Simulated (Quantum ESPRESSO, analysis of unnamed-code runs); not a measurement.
## BP (F-43m):H_P (+1), modes by finite differences (Quantum ESPRESSO)

Aim: the highest vibrational modes at H_P in BP (F-43m), charge +1, from forces under small displacements. Model: a cell of 54 host atoms with 1 P taken out and 1 H put in.

Program: Quantum ESPRESSO 7.5. Level of theory: Quantum ESPRESSO plane-wave DFT, PBE, GBRV 1.5 PBE potentials; relaxation and finite-displacement force constants of a defect supercell. Results are calculated unless marked as measured.

## (1) Starting point

The cell holds 54 atoms: 27 B, 26 P and 1 H. Its edges and angles: a = 9.645 Å, b = 9.645 Å, c = 9.645 Å, α = 60.0°, β = 60.0°, γ = 60.0°. It derives from BP. Nearest the centre at fractional (0.250, 0.583, 0.583): H10 at 0.01 Å, B17 at 1.94 Å, B29 at 1.96 Å, B33 at 1.96 Å, B35 at 1.98 Å, P16 at 3.20 Å, P26 at 3.20 Å, P6 at 3.21 Å. The cell carries charge +1.

The host's cell was relaxed beforehand at this level; the supercell's shortest repeat is 9.6 Å, and it is sampled at the zone centre.

## (2) Relaxation

Harmonic modes want a structure without forces; the start is slightly displaced and has no symmetry.

The input, pw.in:

```
&CONTROL
  calculation = 'relax'
  prefix = 'pwscf'
  outdir = './tmp'
  pseudo_dir = './pseudo'
  tprnfor = .true.
  disk_io = 'low'
  nstep = 90
  forc_conv_thr = 0.00047
  etot_conv_thr = 0.0001
/
&SYSTEM
  ibrav = 0
  nat = 54
  ntyp = 3
  ecutwfc = 45
  ecutrho = 360
  nbnd = 114
  occupations = 'smearing'
  smearing = 'fd'
  degauss = 0.00073499
  nspin = 2
  starting_magnetization(1) = 0.1667
  starting_magnetization(2) = 0.1
  starting_magnetization(3) = 0.5
  tot_magnetization = 1
  tot_charge = 1
  nosym = .true.
/
&ELECTRONS
  conv_thr = 5d-08
  electron_maxstep = 100
  mixing_beta = 0.3
/
&IONS
  ion_dynamics = 'bfgs'
/
ATOMIC_SPECIES
B     10.8100 b_pbe_v1.4.uspp.F.UPF
P     30.9738 p_pbe_v1.5.uspp.F.UPF
H      1.0080 h_pbe_v1.4.uspp.F.UPF
CELL_PARAMETERS angstrom
   0.0000000000    6.8200207307    6.8200207307
   6.8200207307    0.0000000000    6.8200207307
   6.8200207307    6.8200207307    0.0000000000
ATOMIC_POSITIONS crystal
B      0.0000257083   -0.0006286490    0.0006313546
P      0.2493888668    0.2484300990    0.2496111272
B      0.0008664180   -0.0019489803    0.3354145939
P      0.2516134892    0.2491714505    0.5827972061
B     -0.0011713316    0.0011069950    0.6657915205
P      0.2472538938    0.2517396230    0.9164562983
B     -0.0013526902    0.3306352990   -0.0014835279
P      0.2491630256    0.5847669284    0.2480493439
B     -0.0031456375    0.3309435924    0.3360678337
H      0.2506636720    0.5829188739    0.5825629880
B      0.0000812278    0.3310999440    0.6655346650
P      0.2511681063    0.5803891298    0.9178319081
B      0.0003665434    0.6650165485    0.0015785897
P      0.2503144578    0.9164924909    0.2499284977
B      0.0029252325    0.6667300397    0.3305755642
P      0.2527777204    0.9141514544    0.5824457451
B      0.0037435517    0.6645996342    0.6673228448
P      0.2520349953    0.9159000463    0.9147955628
B      0.3342187871   -0.0010317524    0.0006165437
P      0.5834384790    0.2484087981    0.2530587507
B      0.3327403977    0.0008728506    0.3329072671
P      0.5837860779    0.2491157407    0.5816064689
B      0.3321488762   -0.0017265189    0.6703699329
P      0.5827275353    0.2462236564    0.9186952685
B      0.3351180397    0.3343133143   -0.0019986799
P      0.5818100316    0.5840459867    0.2508036263
B      0.3348132040    0.3309120616    0.3352043236
P      0.5839222234    0.5824788199    0.5835199300
B      0.3323124738    0.3343288524    0.6652372393
P      0.5858217394    0.5822813345    0.9167430499
B      0.3337211493    0.6655313393    0.0010822258
P      0.5828119160    0.9184711791    0.2505095415
B      0.3332776544    0.6630092979    0.3341515027
P      0.5842471038    0.9137735893    0.5817498944
B      0.3347068416    0.6634638608    0.6702302914
P      0.5847875380    0.9162967988    0.9156642288
B      0.6674066996    0.0008049688   -0.0011929575
P      0.9148711097    0.2516214051    0.2495220833
B      0.6657539872    0.0014841713    0.3319267721
P      0.9188911127    0.2481994806    0.5832468574
B      0.6657880645    0.0006177309    0.6662453570
P      0.9180183986    0.2494463004    0.9128265095
B      0.6680182891    0.3281413344    0.0005104141
P      0.9157613419    0.5859519763    0.2490457328
B      0.6662062897    0.3365410966    0.3304135851
P      0.9147076239    0.5846899228    0.5851476444
B      0.6669782142    0.3354380250    0.6642103625
P      0.9163350017    0.5819202167    0.9168857430
B      0.6673324461    0.6687656940   -0.0034760168
P      0.9179129977    0.9154496419    0.2508781236
B      0.6664549597    0.6656461976    0.3328265265
P      0.9159154069    0.9167582766    0.5832592287
B      0.6691143714    0.6678569073    0.6624443795
P      0.9166165925    0.9174586587    0.9143983598
K_POINTS gamma
```

Launch:

```
OMP_NUM_THREADS=1 mpirun -n 4 pw.x -in pw.in > pw.out
```

The log of the run:

```text
[shortened: banners, details of potentials and solvers, and blank lines are left out]
     gamma-point specific algorithms are used
     bravais-lattice index     =            0
     lattice parameter (alat)  =      18.2263  a.u.
     unit-cell volume          =    4281.3791 (a.u.)^3
     number of atoms/cell      =           54
     number of atomic types    =            3
     number of electrons       =       211.00 (up: 106.00, down: 105.00)
     number of Kohn-Sham states=          114
     kinetic-energy cutoff     =      45.0000  Ry
     charge density cutoff     =     360.0000  Ry
     scf convergence threshold =      5.0E-08
     mixing beta               =       0.3000
     number of iterations used =            8  plain     mixing
     energy convergence thresh.=      1.0E-04
     force convergence thresh. =      4.7E-04
     Exchange-correlation=  SLA  PW   PBX  PBC
                           (   1   4   3   4   0   0   0)
     nstep                     =           90
     crystal axes: (cart. coord. in units of alat)
               a(1) = (   0.000000   0.707107   0.707107 )
               a(2) = (   0.707107   0.000000   0.707107 )
               a(3) = (   0.707107   0.707107   0.000000 )
     PseudoPot. # 1 for B  read from file:
     b_pbe_v1.4.uspp.F.UPF
     Pseudo is Ultrasoft + core correction, Zval =  3.0
     PseudoPot. # 2 for P  read from file:
     p_pbe_v1.5.uspp.F.UPF
     Pseudo is Ultrasoft + core correction, Zval =  5.0
[...]
PseudoPot. # 3 for H  read from file:
     h_pbe_v1.4.uspp.F.UPF
     Pseudo is Ultrasoft, Zval =  1.0
     atomic species   valence    mass     pseudopotential
     B                 3.00    10.81000     B ( 1.00)
     P                 5.00    30.97380     P ( 1.00)
     H                 1.00     1.00800     H ( 1.00)
     Starting magnetic structure
     atomic species   magnetization
     B               0.167
     P               0.100
     H               0.500
     No symmetry found
     site n.     atom                  positions (alat units)
         1        B      tau(   1) = (   0.0000019   0.0004646  -0.0004263  )
         2        P      tau(   2) = (   0.3521683   0.3528463   0.3520112  )
         3        B      tau(   3) = (   0.2357958   0.2377866  -0.0007655  )
         4        P      tau(   4) = (   0.5882907   0.5900175   0.3541084  )
[...]
number of k points=     1  Fermi-Dirac smearing, width (Ry)=  0.0007
                       cart. coord. in units 2pi/alat
        k(    1) = (   0.0000000   0.0000000   0.0000000), wk =   1.0000000
     Dense  grid:   246705 G-vectors     FFT dimensions: ( 120, 120, 120)
     Smooth grid:    87260 G-vectors     FFT dimensions: (  80,  80,  80)
     Generating pointlists ...
     new r_m :   0.0823 (alat units)  1.5005 (a.u.) for type    1
     new r_m :   0.0823 (alat units)  1.5005 (a.u.) for type    2
     new r_m :   0.0832 (alat units)  1.5159 (a.u.) for type    3
     starting charge     211.9882, renormalised to     211.0000
     Self-consistent Calculation
     iteration #  1     ecut=    45.00 Ry     beta= 0.30
     total energy              =    -578.00919259 Ry
     estimated scf accuracy    <       4.15907780 Ry
     total magnetization       =     1.00 Bohr mag/cell
     absolute magnetization    =     1.99 Bohr mag/cell
     iteration #  2     ecut=    45.00 Ry     beta= 0.30
     total energy              =    -577.77096041 Ry
     estimated scf accuracy    <       1.44615957 Ry
     total magnetization       =     1.00 Bohr mag/cell
[...]
[... 408 further cycles ...]
[...]
iteration #  6     ecut=    45.00 Ry     beta= 0.30
     total energy              =    -578.25174290 Ry
     estimated scf accuracy    <          2.1E-09 Ry
     total magnetization       =     1.00 Bohr mag/cell
     absolute magnetization    =     1.20 Bohr mag/cell
     iteration #  7     ecut=    45.00 Ry     beta= 0.30
     Magnetic moment per site  (integrated on atomic sphere of radius R)
     atom   1 (R=0.052)  charge=  0.4707  magn=  0.0032
     atom   2 (R=0.079)  charge=  1.5676  magn=  0.0019
     atom   3 (R=0.052)  charge=  0.4708  magn=  0.0019
     atom   4 (R=0.079)  charge=  1.5734  magn= -0.0004
[...]
End of self-consistent calculation
 ------ SPIN UP ------------
          k = 0.0000 0.0000 0.0000 ( 11038 PWs)   bands (ev):
    -6.4923  -4.7098  -4.7090  -4.6938  -4.6416  -4.6215  -4.6210  -4.5928
    -4.3430  -3.9974  -3.9971  -3.9766  -3.9763  -3.9481  -3.3305  -2.2807
    -2.2397  -2.2380  -2.1716  -2.1714  -2.1616  -2.1468  -2.1453  -2.1208
    -2.0928  -2.0924   0.4448   1.0066   1.0072   1.0167   1.0175   1.0301
[...]
------ SPIN DOWN ----------
          k = 0.0000 0.0000 0.0000 ( 11038 PWs)   bands (ev):
    -6.4749  -4.6819  -4.6812  -4.6784  -4.6307  -4.6092  -4.6087  -4.5769
    -4.3278  -3.9787  -3.9784  -3.9601  -3.9597  -3.9298  -3.3069  -2.2688
    -2.2227  -2.2208  -2.1577  -2.1572  -2.1471  -2.1329  -2.1317  -2.1090
    -2.0793  -2.0789   0.5162   1.0261   1.0268   1.0347   1.0350   1.0391
[...]
the spin up/dw Fermi energies are     9.8810    9.0574 ev
!    total energy              =    -578.25174290 Ry
     estimated scf accuracy    <          4.1E-10 Ry
     smearing contrib. (-TS)   =      -0.00000000 Ry
     internal energy E=F+TS    =    -578.25174290 Ry
     The total energy is F=E-TS. E is the sum of the following terms:
     one-electron contribution =     157.60827222 Ry
     hartree contribution      =      41.47611810 Ry
     xc contribution           =    -236.86906551 Ry
     ewald contribution        =    -540.46706772 Ry
     total magnetization       =     1.00 Bohr mag/cell
     absolute magnetization    =     1.20 Bohr mag/cell
     convergence has been achieved in   7 iterations
     Forces acting on atoms (cartesian axes, Ry/au):
     atom    1 type  1   force =    -0.00019934   -0.00017167    0.00004000
     atom    2 type  2   force =    -0.00002265    0.00007845   -0.00000533
     atom    3 type  1   force =     0.00006482   -0.00010028   -0.00034770
     atom    4 type  2   force =     0.00000831   -0.00000341    0.00001414
[...]
Total force =     0.001787     Total SCF correction =     0.000021
     Energy error            =      7.6E-06 Ry
     Gradient error          =      4.8E-04 Ry/Bohr
     number of scf cycles    =  36
     number of bfgs steps    =  35
     energy             old  =    -578.2517353088 Ry
     energy             new  =    -578.2517428972 Ry
     CASE: energy            _new < energy            _old
     new trust radius        =       0.0049646460 bohr
     new conv_thr            =       0.0000000005 Ry
ATOMIC_POSITIONS (crystal)
B                0.0009473299       -0.0007921284       -0.0004062228
P                0.2512644994        0.2491258739        0.2494350377
B                0.0008612079       -0.0010544717        0.3328640093
P                0.2503676937        0.2510695147        0.5812608485
[...]
Generating pointlists ...
     Self-consistent Calculation
     iteration #  1     ecut=    45.00 Ry     beta= 0.30
     total energy              =    -578.25174795 Ry
     estimated scf accuracy    <       0.00000288 Ry
     total magnetization       =     1.00 Bohr mag/cell
     absolute magnetization    =     1.20 Bohr mag/cell
     iteration #  2     ecut=    45.00 Ry     beta= 0.30
     total energy              =    -578.25174790 Ry
     estimated scf accuracy    <       0.00000097 Ry
     total magnetization       =     1.00 Bohr mag/cell
[...]
iteration #  6     ecut=    45.00 Ry     beta= 0.30
     total energy              =    -578.25174806 Ry
     estimated scf accuracy    <          1.3E-09 Ry
     total magnetization       =     1.00 Bohr mag/cell
     absolute magnetization    =     1.20 Bohr mag/cell
     iteration #  7     ecut=    45.00 Ry     beta= 0.30
     Magnetic moment per site  (integrated on atomic sphere of radius R)
     atom   1 (R=0.052)  charge=  0.4707  magn=  0.0032
     atom   2 (R=0.079)  charge=  1.5676  magn=  0.0019
     atom   3 (R=0.052)  charge=  0.4708  magn=  0.0019
     atom   4 (R=0.079)  charge=  1.5734  magn= -0.0004
[...]
End of self-consistent calculation
 ------ SPIN UP ------------
          k = 0.0000 0.0000 0.0000 ( 11038 PWs)   bands (ev):
    -6.4922  -4.7093  -4.7090  -4.6936  -4.6417  -4.6214  -4.6209  -4.5929
    -4.3436  -3.9972  -3.9968  -3.9764  -3.9762  -3.9483  -3.3307  -2.2804
    -2.2389  -2.2380  -2.1715  -2.1714  -2.1618  -2.1468  -2.1455  -2.1211
    -2.0931  -2.0923   0.4446   1.0066   1.0069   1.0170   1.0177   1.0304
[...]
------ SPIN DOWN ----------
          k = 0.0000 0.0000 0.0000 ( 11038 PWs)   bands (ev):
    -6.4749  -4.6814  -4.6812  -4.6782  -4.6308  -4.6092  -4.6086  -4.5770
    -4.3284  -3.9785  -3.9780  -3.9599  -3.9596  -3.9300  -3.3071  -2.2684
    -2.2219  -2.2209  -2.1576  -2.1572  -2.1473  -2.1329  -2.1319  -2.1094
    -2.0795  -2.0788   0.5161   1.0263   1.0270   1.0346   1.0349   1.0394
[...]
the spin up/dw Fermi energies are     9.8811    9.0574 ev
!    total energy              =    -578.25174807 Ry
     estimated scf accuracy    <          2.3E-10 Ry
     smearing contrib. (-TS)   =      -0.00000000 Ry
     internal energy E=F+TS    =    -578.25174807 Ry
     The total energy is F=E-TS. E is the sum of the following terms:
     one-electron contribution =     157.61127176 Ry
     hartree contribution      =      41.47477095 Ry
     xc contribution           =    -236.86891607 Ry
     ewald contribution        =    -540.46887470 Ry
     total magnetization       =     1.00 Bohr mag/cell
     absolute magnetization    =     1.20 Bohr mag/cell
     convergence has been achieved in   7 iterations
     Forces acting on atoms (cartesian axes, Ry/au):
     atom    1 type  1   force =    -0.00013041   -0.00007282    0.00007215
     atom    2 type  2   force =    -0.00003748    0.00010491   -0.00006960
     atom    3 type  1   force =    -0.00000427   -0.00005723   -0.00028885
     atom    4 type  2   force =     0.00010592    0.00001058    0.00004031
[...]
Total force =     0.001508     Total SCF correction =     0.000014
     Energy error            =      5.2E-06 Ry
     Gradient error          =      3.2E-04 Ry/Bohr
     bfgs converged in  37 scf cycles and  36 bfgs steps
     (criteria: energy <  1.0E-04 Ry, force <  4.7E-04 Ry/Bohr)
     End of BFGS Geometry Optimization
     Final energy             =    -578.2517480657 Ry
Begin final coordinates
ATOMIC_POSITIONS (crystal)
B                0.0009473299       -0.0007921284       -0.0004062228
P                0.2512644994        0.2491258739        0.2494350377
B                0.0008612079       -0.0010544717        0.3328640093
P                0.2503676937        0.2510695147        0.5812608485
[...]
End final coordinates
   JOB DONE.
```

The job ended after 24 min (4 MPI ranks of Arm Neoverse V2, shared host; peak memory 1.6 GiB).

(Part 1 of 2 ends here.)

[Logs are printed without paths, hosts, clocks, repeated set-up lines and the standing remarks that a program may print on its own settings, such as how far it seeks lower states.]

[Hosts, paths, dates, database ids (printed as entryN), source tags and the programs' standing remarks are cut or masked in the printed files.]
